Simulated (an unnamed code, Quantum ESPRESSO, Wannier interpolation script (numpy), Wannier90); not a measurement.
# LiTiTe2: anomalous Hall and Nernst conductivities from Wannier functions, part 3 of 3

Wanted: a Wannier model of LiTiTe2 with spin–orbit coupling, checked against the run, and its Hall response.

Quantum ESPRESSO and Wannier90; PBE, plane waves, spinors with spin–orbit coupling; Wannier interpolation.

So far. Step 2 (Self-consistent run): The run ends ferromagnetic, in the typed pattern. Step 6 (Another try): Every frozen state needs a function of its own, and at some k-point this window holds more states than there are functions. The top of the frozen window has to come down.

**10. Sums over the zone**

Level of this step: Wannier interpolation of PBE plane-wave DFT on spinors with spin-orbit coupling, PseudoDojo norm-conserving fully relativistic potentials; rigid bands, intrinsic parts; majority spin along the axis (Wannier interpolation script (numpy)).

The Berry curvature peaks sharply where spin–orbit coupling splits states near the Fermi energy, so the sum is repeated on finer meshes, and a temperature smooths the occupation step.

A script takes Wannier90's subspace and gauge as they are, with no iterations of its own, and reads the exact spin matrices. Pairs of states closer than 0.02 eV are damped in the spin and orbital sums (the key broadening serves the optics alone). Meshes are rounded to multiples of the Wannier mesh, and the results are averaged over the point group, which imposes its zeros and equalities. Vectors are given as (σ_yz, σ_zx, σ_xy). The axis is that of the majority spin, which the programs print as a positive magnetization (up less down electrons); the magnetic moment of electrons points against their spin, so papers that count along it give the other sign.

berry.in

```
seed = w
model = wannier90
reduce_mesh = true
fermi_energy = 9.62992
temperature = 300
threads = 4
electrons = 17
moments = 0.000 0.000 0.001  0.000 0.000 0.830  -0.000 0.000 -0.040  -0.000 0.000 -0.040
meshes = 24 24 18  52 52 39  80 80 60
outer_window = -2.99 17.98
frozen_window = -2.99 12.41
broadening = 0.05
plane = -0.0 -0.5 -0.5  0 1 0  0 0 1
plane_points = 61
node_window = 0.2
node_mesh = 14
```

The run is started by

```
$ python berry.py berry.in
```

Output:

```text
Wannier interpolation of Berry-phase quantities

 bands 44, functions 28, k-points 48 (4 4 3), neighbours 8
 states in the outer window: 38 to 43; frozen: 26 to 27
 subspace: Omega_I = 48.7242 A^2 [...]; least singular value of the projections 3.66e-03; [...]; share on the trial orbitals 0.9325
 total spread 72.4613 A^2
   n      centre (A)                     spread (A^2)
   1   -0.3581    0.2195   -0.0188     9.5815
   2    0.0194    0.0594   -0.6584     6.6319
   3    0.0000    0.0000    0.0020     1.3356
   4   -0.0001    0.0002    0.0012     1.5882
   5   -0.0001    0.0000    0.0000     1.4367
   6   -0.0001    0.0009    0.0043     1.7216
[...]
sums are averaged over 12 operations of the point group (6 with time reversal)
 Fermi level of the model for 17 electrons at 300 K: 9.6302 eV (+0 meV from the typed one)
 model ready after 3 s

 anomalous Hall conductivity at the Fermi level (S/cm)
   mesh            T = 0: yz          zx          xy    |  T: yz          zx          xy       seconds   points summed
   24   24   18          0.0         0.0      -173.8  |         0.0         0.0      -180.6       3.9     10368
   52   52   39          0.0         0.0      -154.0  |         0.0         0.0      -145.7       4.3     11088
   80   80   60          0.0         0.0      -150.6  |         0.0         0.0      -151.7      14.0     37488
 mesh 24 24 18: spin Hall z:xy x:yz y:zx      73.3     -43.3       1.4; orbital   -1528.6     -70.0    2461.6; Nernst   0.000   0.000  -1.579
 mesh 52 52 39: spin Hall z:xy x:yz y:zx      52.8     -46.3      -3.4; orbital   -1527.7     -77.4    2461.3; Nernst   0.000   0.000  -1.441
 mesh 80 80 60: spin Hall z:xy x:yz y:zx      53.8     -46.4      -3.5; orbital   -1526.0     -77.5    2461.8; Nernst   0.000   0.000  -1.442
 largest part removed by the averaging on the shifted mesh 24 24 18 (noise of model and mesh): ahc 1, shc 14, ohc 16

 at the Fermi level, T = 300 K: states below 17.000, density of states 1.437 /eV a cell
 anomalous Nernst conductivity yz zx xy (A/(m K)):     0.000     0.000    -1.442
 plasma energies xx yy zz (eV):    1.245    1.245    0.750
 spin moment of the model (muB):    0.000    0.000    0.967
 orbital moment about the atoms (muB):   0.0000   0.0000  -0.0376
 spin Hall conductivity ((hbar/e) S/cm); rows current, columns field
   x        -8.0        0.0        0.0
             0.0        8.0      -46.4
             0.0        3.5        0.0
   y         0.0        8.0       46.4
             8.0        0.0        0.0
            -3.5        0.0        0.0
   z         0.0       53.8        0.0
           -53.8        0.0        0.0
             0.0        0.0        0.0
 orbital (atom-centred) Hall conductivity ((hbar/e) S/cm); rows current, columns field
   x      -278.4        0.0        0.0
             0.0      278.4      -77.5
             0.0    -2461.8        0.0
   y         0.0      278.4       77.5
           278.4        0.0        0.0
          2461.8        0.0        0.0
   z         0.0    -1526.0        0.0
          1526.0        0.0        0.0
             0.0        0.0        0.0
[...]
curvature map on 61 x 61 points: largest |Omega| x y z (A^2)      330.5      990.4     4506.9

 touching points of neighbouring bands within 0.2 eV: 2 found (1 s; the search isn't exhaustive)
    k (fractional)              lower band  E-EF (eV)  Chern number
   0.0179   0.0109   0.1529       17      -0.068       +1
  -0.0076   0.0230  -0.1621       17      -0.056 line or unresolved

 done after 28 s
```

The job ended after 29 s (4 threads of Arm Neoverse V2, shared host; peak memory 0.22 GiB; 1.7 min of CPU time).

The model follows the run's bands within 1.5 eV of the Fermi energy to 20 meV r.m.s. and 101 meV at worst, inside the 50 and 400 meV that were set as limits.

On the meshes from coarse to fine the Hall conductivity along the spin axis at 300 K reads -181, -146 and -152 S/cm. The last step changes it by about 4 %.

On the meshes from coarse to fine the spin Hall component z:xy at 300 K reads 73, 53 and 54 (hbar/e) S/cm. The last step changes it by about 2 %.

T = 300 K, mesh [80, 80, 60]. Table of anomalous Hall conductivity, xy by shift of the Fermi energy, zero at the neutral filling:

| shift of the Fermi energy (eV) | anomalous Hall conductivity, xy (S/cm) |
| --- | --- |
| -1.50 | 54.3 |
| -1.35 | 43.1 |
| -1.20 | 27.6 |
| -1.05 | 22.9 |
| -0.95 | 40.9 |
| -0.80 | 109 |
| -0.65 | 218 |
| -0.50 | 325 |
| -0.35 | 496 |
| -0.20 | -275 |
| -0.05 | -255 |
| 0.00 | -152 |
| 0.05 | -57.7 |
| 0.20 | 17.4 |
| 0.35 | 187 |
| 0.50 | -124 |
| 0.65 | 131 |
| 0.80 | -11.7 |
| 0.95 | -7.1 |
| 1.05 | 57.4 |
| 1.20 | -108 |
| 1.35 | 31.1 |
| 1.50 | -186 |

T = 300 K, mesh [80, 80, 60]. The anomalous Nernst conductivity, xy by shift of the Fermi energy, zero at the neutral filling:

shift of the Fermi energy (eV), anomalous Nernst conductivity, xy (A/(m K)) and a bar from the least value:
```
    -1.50       0.07 #########
    -1.40       0.05 #########
    -1.35       0.04 #########
    -1.25       0.09 #########
    -1.20       0.11 #########
    -1.10      -0.02 #########
    -1.00      -0.13 ########
    -0.95      -0.18 ########
    -0.85      -0.39 ######
    -0.75      -0.60 #####
    -0.70      -0.47 ######
    -0.60      -0.37 #######
    -0.55      -0.58 #####
    -0.45      -1.12 ##
    -0.35       0.71 #############
    -0.30       2.84 ##########################
    -0.20       3.48 ##############################
    -0.10      -0.91 ###
    -0.05      -1.34 #
     0.00      -1.44 
     0.05      -1.12 ##
     0.10      -0.59 #####
     0.20      -0.18 ########
     0.30      -1.11 ##
     0.35       1.00 ###############
     0.45       1.25 ################
     0.55      -0.84 ####
     0.60      -1.19 ##
     0.70      -0.23 #######
     0.75       2.50 ########################
     0.85       0.03 #########
     0.95      -0.15 ########
     1.00      -0.44 ######
     1.10      -0.36 #######
     1.20       2.97 ###########################
     1.25      -0.11 ########
     1.35      -0.62 #####
     1.40       0.68 #############
     1.50       1.36 #################
```

Bands and moments of 0 K. Table of anomalous Nernst conductivity, xy by T:

| T (K) | anomalous Nernst conductivity, xy (A/(m K)) |
| --- | --- |
| 50 | -0.134 |
| 100 | -0.454 |
| 150 | -0.771 |
| 200 | -1.04 |
| 300 | -1.44 |
| 400 | -1.69 |
| 500 | -1.79 |

T = 300 K, mesh [80, 80, 60]. The spin Hall conductivity, z:xy by shift of the Fermi energy, zero at the neutral filling:

| shift of the Fermi energy (eV) | spin Hall conductivity, z:xy ((hbar/e) S/cm) |
| --- | --- |
| -1.50 | 449 |
| -1.35 | 376 |
| -1.20 | 352 |
| -1.05 | 320 |
| -0.95 | 281 |
| -0.80 | 184 |
| -0.65 | 52.5 |
| -0.50 | -76.7 |
| -0.35 | -192 |
| -0.20 | 129 |
| -0.05 | 115 |
| 0.00 | 53.8 |
| 0.05 | 5.4 |
| 0.20 | -27.4 |
| 0.35 | -116 |
| 0.50 | -26.1 |
| 0.65 | 97.8 |
| 0.80 | -12.7 |
| 0.95 | -17.9 |
| 1.05 | 10.3 |
| 1.20 | -32.4 |
| 1.35 | 24.3 |
| 1.50 | 86.9 |

The orbital current is built from atom-centred L of all projected shells; its size, and at times its sign, hang on that choice and on the model.

T = 300 K, mesh [80, 80, 60]. Orbital Hall conductivity, z:xy against shift of the Fermi energy, zero at the neutral filling:

| shift of the Fermi energy (eV) | orbital Hall conductivity, z:xy ((hbar/e) S/cm) |
| --- | --- |
| -1.50 | 495 |
| -1.40 | 446 |
| -1.35 | 419 |
| -1.25 | 361 |
| -1.20 | 326 |
| -1.10 | 248 |
| -1.00 | 153 |
| -0.95 | 97.8 |
| -0.85 | -1.2 |
| -0.75 | -80.4 |
| -0.70 | -120 |
| -0.60 | -218 |
| -0.55 | -284 |
| -0.45 | -428 |
| -0.35 | -507 |
| -0.30 | -506 |
| -0.20 | -428 |
| -0.10 | -739 |
| -0.05 | -1121 |
| 0.00 | -1526 |
| 0.05 | -1728 |
| 0.10 | -1673 |
| 0.20 | -1288 |
| 0.30 | -1025 |
| 0.35 | -828 |
| 0.45 | -430 |
| 0.55 | -379 |
| 0.60 | -401 |
| 0.70 | -415 |
| 0.75 | -535 |
| 0.85 | -1554 |
| 0.95 | -1882 |
| 1.00 | -1639 |
| 1.10 | -1300 |
| 1.20 | -1340 |
| 1.25 | -1144 |
| 1.35 | -610 |
| 1.40 | -463 |
| 1.50 | -295 |

Sign(Ω) log10(1 + |Ω|/Å²), Ω along z of the filled states over k along [0.0, 1.0, 0.0] and k along [0.0, 0.0, 1.0].

Ten even steps from '0' (-2.38) to '9' (1.62), each cell a mean:
```
665555666778940028877665555556
665555666778940028877655555566
665555666778940028876655555566
655556666778940049876655555566
665556666778940049876555555555
665556666778940049876555555555
665556666778941049876555555556
655556666778956449765555555556
655556666678838937765555555556
655556666667724827765555555566
655555666665421557655555555566
665555666655421457655555555666
665555555566624826655555555666
665555555667837927765555555666
665555555678956427765555555666
655555555678941128876555555566
655555556678940028876655555566
556555556778940028876666555555
666555556778940028876666555555
666555566778940028877666555556
665555566778940028877665555556
666555566778940028877665555556
```
Columns: k along [0.0, 1.0, 0.0] from -0.5 to 0.5; rows upwards: k along [0.0, 0.0, 1.0] from -0.5 to 0.5.

Touching points found near the Fermi energy:

| k1 | k2 | k3 | lower band of the model | E - EF (eV) | Chern number (0: line or unresolved) |
| --- | --- | --- | --- | --- | --- |
| 0.0179 | 0.0109 | 0.1529 | 17 | -0.068 | 1 |
| -0.0076 | 0.023 | -0.1621 | 17 | -0.056 | 0 |

**11. Spin Hall conductivity by postw90**

postw90 gives one component by its own formula, as a check of size and sign.

w.win

```
(the same file with)
berry = true
berry_task = shc
shc_method = qiao
berry_kmesh = 24 24 18
shc_alpha = 3
shc_beta = 1
shc_gamma = 2
kubo_adpt_smr = false
kubo_smr_fixed_en_width = 0.02
fermi_energy_min = 8.6299
fermi_energy_max = 10.6299
fermi_energy_step = 0.1
```

The run is started by

```
$ OMP_NUM_THREADS=1 mpirun -n 4 postw90.x w > shc.out
```

Output:

```text
[excerpt: banners, tables of k-points and intermediate centres left out]
                                    SYSTEM
                                    ------
                              Lattice Vectors (Ang)
                    a_1     4.002146   0.000000   0.000000
                    a_2    -2.001073   3.465960   0.000000
                    a_3     0.000000   0.000000   6.878548
                   Unit Cell Volume:      95.41423  (Ang^3)
                        Reciprocal-Space Vectors (Ang^-1)
                    b_1     1.569954   0.906413  -0.000000
                    b_2     0.000000   1.812827   0.000000
                    b_3     0.000000  -0.000000   0.913446
 *----------------------------------------------------------------------------*
 |   Site       Fractional Coordinate          Cartesian Coordinate (Ang)     |
 +----------------------------------------------------------------------------+
 | li   1   0.00000   0.00000   0.50000   |    0.00000   0.00000   3.43927    |
 | ti   1   0.00000   0.00000   0.00000   |    0.00000   0.00000   0.00000    |
 | te   1   0.33333   0.66667   0.23864   |   -0.00000   2.31064   1.64147    |
 | te   2   0.66667   0.33333   0.76136   |    2.00107   1.15532   5.23708    |
 *----------------------------------------------------------------------------*
 *-------------------------------- POSTW90 -----------------------------------*
 |  Number of Wannier Functions               :                28             |
 |  Number of electrons per state             :                 1             |
 |  Scissor shift applied to conduction bands :             0.000             |
 |  Number of valence bands                   :       not defined             |
 |  Fermi energy     :      21 steps from    8.630 to   10.630 eV             |
[... cut ...]
 +----------------------------------------------------------------------------+
 | Completeness relation is fully satisfied [Eq. (B1), PRB 56, 12847 (1997)]  |
 +----------------------------------------------------------------------------+
 |                  b_k Vectors (Ang^-1) and Weights (Ang^2)                  |
 |                  ----------------------------------------                  |
 |            No.         b_k(x)      b_k(y)      b_k(z)        w_b           |
 |            ---        --------------------------------     --------        |
 +----------------------------------------------------------------------------+
 |                           b_k Directions (Ang^-1)                          |
 |                           -----------------------                          |
 |            No.           x           y           z                         |
 |            ---        --------------------------------                     |
 +----------------------------------------------------------------------------+
 Reading restart information from file w.chk :
 written on   at 22:06:57 ... done
 Reading overlaps from w.mmn in get_AA_R
 Reading spin matrices from w.spn in get_SS_R : Created
 Reading spin matrices from w.spn in get_SHC_R : Created
 Reading overlaps from w.mmn in get_SHC_R
 Properties calculated in module  b e r r y
   * Spin Hall Conductivity
     Qiao's SHC (Phys.Rev.B 98.214402)
     Fermi energy scan
 Calculation started
 Interpolation grid: 24 24 18
 Using fixed smearing
       fixed smearing width    0.020 eV
 Output data files related to Spin Hall conductivity:
   * w-shc-fermiscan.dat
 All done: postw90 exiting
```

The component asked for, y:zx, has its spin off the axis of the moments.

T = 0 K, mesh [24, 24, 18]. Spin Hall conductivity, y:zx against shift of the Fermi energy, zero at the Fermi energy typed for the model:

| shift of the Fermi energy (eV) | spin Hall conductivity, y:zx ((hbar/e) S/cm) |
| --- | --- |
| -1.000 | -8.8 |
| -0.900 | -21.9 |
| -0.800 | -1.1 |
| -0.700 | -24.1 |
| -0.600 | -11 |
| -0.500 | -10.1 |
| -0.400 | -13.4 |
| -0.300 | -27.6 |
| -0.200 | -2.4 |
| -0.100 | 7.4 |
| 0.000 | -3.7 |
| 0.100 | -10.9 |
| 0.200 | -11.4 |
| 0.300 | 1.4 |
| 0.400 | -223 |
| 0.500 | -126 |
| 0.600 | 107 |
| 0.700 | 189 |
| 0.800 | 55.9 |
| 0.900 | 35.2 |
| 1.000 | 19.9 |

The scan is centred on the Fermi energy typed for the model. At zero temperature and on this coarse mesh it is a rough check: at zero shift it gives -3.7, and the dense sum at 300 K gave -3.5 for this component.

**12. A check by hand**

The volume an atom is 23.85 Å³, and its cube root, d = 2.88 Å, serves as a length scale. One conductance quantum over that length gives (e²/h)/d = 3.874×10⁻⁵ S / 2.88×10⁻⁸ cm = 1345 S/cm. The computed -152 S/cm is -0.11 of that. For a sample with a resistivity of 50 μΩ cm (σ = 2×10⁴ S/cm, a value assumed for the example) the Hall angle would be -152/20000 = -0.76 %.

**13. Outcome**

| Item | Value |
| --- | --- |
| state | ferromagnetic |
| anomalous Hall conductivity at 300 K (yz, zx, xy) | 0, 0, -152 S/cm |
| anomalous Nernst conductivity at 300 K (yz, zx, xy) | 0, 0, -1.44 A/(m K) |
| spin Hall conductivity z:xy (spin:current,field) at 300 K | 54 (hbar/e) S/cm |
| Wannier functions | 28, miss along the path 20 meV r.m.s. near the Fermi energy |

In words: At 300 K the intrinsic Hall conductivity along the spin axis is -152 S/cm. The spin Hall conductivity z:xy is 54 (hbar/e) S/cm, a small value. A shift of the Fermi energy by ±0.1 eV moves the largest component between -336 and 1.3 S/cm, so doping, disorder or another functional can change it much. The Nernst value follows the slope of the Hall curve: the Mott formula on that slope gives -1.4 A/(m K) against -1.4 from the full integral. The curvature is concentrated in small spots (up to 4507 Å² on the map), which is why the sums need dense meshes. The search found 1 touching points with a Chern number within 0.2 eV of the Fermi energy; their charges sum to +1, so the list is not whole. In the results only the spin Hall component with the spin along the moments is given; where spin–orbit splittings are small, it also hangs on the damping of close pairs (0.02 eV here). Only the intrinsic part is computed; wherever there are carriers, scattering adds side-jump and skew parts of either sign. The typed magnetic state was kept; it was not shown to be the lowest, and a real sample may order otherwise. The cell comes from a database of computed structures and need not be a phase that has been made.

[Logs and program files are shortened in this print: banners, set-up blocks, solver, clock and traceback lines can be left out without a mark of their own.]

[Logs are printed without paths, hosts, clocks, repeated set-up lines and the standing remarks that a program may print on its own settings, such as how far it seeks lower states.]

[Hosts, paths, dates, database ids (printed as entryN), source tags and the programs' standing remarks are cut or masked in the printed files.]

[Where a cell is said to come from a database of computed structures, the database is the Materials Project.]

[Lattice constants of own cells that a recipe calls measured were typed without a cited source.]

[This study's Quantum ESPRESSO runs used version 7.5.]
